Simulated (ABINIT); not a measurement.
A series of runs on SiO2 (P3_221).

```xyz
9
Lattice="4.9164 0.0000 0.0000 -2.4582 4.2577 0.0000 0.0000 0.0000 5.4084" Properties=species:S:1:pos:R:3 pbc="T T T"
Si    2.3094    0.0000    3.6056
Si   -1.1547    2.0000    1.8028
Si    1.3035    2.2577    0.0000
O     1.3754    1.1393    4.2487
O     3.2420    0.6215    2.4459
O     2.7571    2.4970    0.6431
O     0.2990    1.7607    1.1597
O    -1.0828    3.1184    2.9625
O     0.7839    3.6362    4.7653
```

The cell and positions come from the Crystallography Open Database and are kept as given unless a step says otherwise.

One G0W0 run on PBE (3×3×2 mesh, 201 bands, screening to 106.1 eV, Godby-Needs plasmon pole) corrected all points of the mesh. The rows give the lowest empty level at some of them and its correction, each set counted from its own valence top. Program: ABINIT 10.8.3.

| k point | PBE level (eV) | correction (eV) |
| --- | --- | --- |
| Γ | 6.031 | 2.514 |
| (0.333, 0.000, 0.000) | 7.445 | 2.787 |
| (0.333, 0.000, 0.500) | 8.603 | 3.071 |
| (0.333, 0.333, 0.000) | 8.938 | 3.017 |
| (0.333, 0.333, 0.500) | 9.016 | 3.360 |

Question: Fit the values against the PBE level by a straight line and predict the withheld point, (0.000, 0.000, 0.500) (PBE level = 7.968). How good is the prediction?

Least squares: the means are x = 8.007 and y = 2.950 eV; Σ(x − x̄)(y − ȳ) = 1.501 and Σ(x − x̄)² = 6.461, so the slope is 0.2323.

correction: 1.090 +0.2323 x eV, with an r.m.s. residual of 0.105 eV. It predicts 2.941 eV; the run gave 2.862 eV, a miss of −0.079 eV, 9 % of the range of the series. The form holds roughly.

A rigid shift has slope zero. Here the lowest empty band is stretched by 23.2 %, and over these points the correction spans 0.85 eV. The scatter about the line shows that the correction follows the character of each state, not its energy alone.

Limits: not at the basis limit; coarse k mesh.

Measured cost of this study's runs, whether or not they are used above (ABINIT, PBE, SiO2, 9 atoms, cutoff 36 Ha), all on 4 MPI ranks of Arm Neoverse V1, shared host:

| run | k-mesh | bands | screening cutoff | frequencies | wall time |
| --- | --- | --- | --- | --- | --- |
| SCF | 6×6×4 | – | – | – | 80 s |
| states at fixed density | 3×3×2 | 221 | – | – | 2.8 min |
| screening | 3×3×2 | 201 | 3.9 Ha | plasmon pole | 2.1 min |
| G0W0 self-energy | 3×3×2 | 201 | 3.9 Ha | plasmon pole | 4.7 min |

Each time is that of one step. Some steps read the files of earlier runs, which need not all be listed here.

[Paths, hosts, dates, memory and timing lines, banners, echoed tables and standing remarks are left out of the program output.]

[Logs are printed without paths, hosts, clocks, repeated set-up lines and the standing remarks that a program may print on its own settings, such as how far it seeks lower states.]

[Runs of the session that timed out or met a known fault of the program may be left out.]

[Hosts, paths, dates, database ids (printed as entryN), source tags and the programs' standing remarks are cut or masked in the printed files.]

[G0W0 gaps are taken among the corrected bands and points alone; a level outside them can change the order at an edge.]

[Where the unnamed code stands beside ABINIT at settings called matched, ABINIT's density can come from a denser mesh and the files from another edition; pairs whose starting gaps differed by over 0.03 eV were left out, so agreement reads better than it is.]
